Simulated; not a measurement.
LuSb (Fm-3m), space group Fm-3m: vibrational modes at Γ.

Level of theory: DFT PBEsol, scalar-relativistic, plane waves, PAW; PAW set soft_1. Run with cutoff 420 eV, 12×12×12 k-mesh, Methfessel-Paxton occupations, smearing width 0.2 eV, PAW set soft 1. With no gap, or one that is small against the smearing, the frequencies hang on the k mesh and the smearing, most of all near Kohn anomalies. Spin-orbit coupling is left out, which can matter for the heavy elements here. The PAW files were made for PBE and serve the other functionals too.

Patterns of degenerate modes are one choice out of their space. Modes at Γ, with each element's share of the kinetic energy:

| mode | frequency (cm⁻¹) | symmetry | Lu % | Sb % |
| --- | --- | --- | --- | --- |
| 1 | 0.0 | acoustic | 59 | 41 |
| 2 | 0.0 | acoustic | 59 | 41 |
| 3 | 0.0 | acoustic | 59 | 41 |
| 4 | 146.1 | T1u | 41 | 59 |
| 5 | 146.1 | T1u | 41 | 59 |
| 6 | 146.1 | T1u | 41 | 59 |

Displacements in mode 6 (146.1 cm⁻¹), the largest set to 1:
```
Lu1  0.00 -0.70  0.00
Sb2  0.00  1.00  0.00
```

**Question.** What does this show?

The highest mode in this list at Γ, 146.1 cm⁻¹, has its largest share on Sb (59 % of the kinetic energy). 2 atoms give 6 modes, of which three are translations at zero and 3 are optical. In the optical mode the centre of mass rests, so Sb takes the share M(Lu)/(M(Sb) + M(Lu)) = 59 % of the kinetic energy.

Cost of the run (DFPT phonons, PBEsol, LuSb, 2 atoms, k-mesh 12×12×12, cutoff 420 eV): 19 s of wall time on 4 threads of Arm Neoverse V1, shared host.

[Logs are printed without paths, hosts, clocks, repeated set-up lines and the standing remarks that a program may print on its own settings, such as how far it seeks lower states.]

[Hosts, paths, dates, database ids (printed as entryN), source tags and the programs' standing remarks are cut or masked in the printed files.]
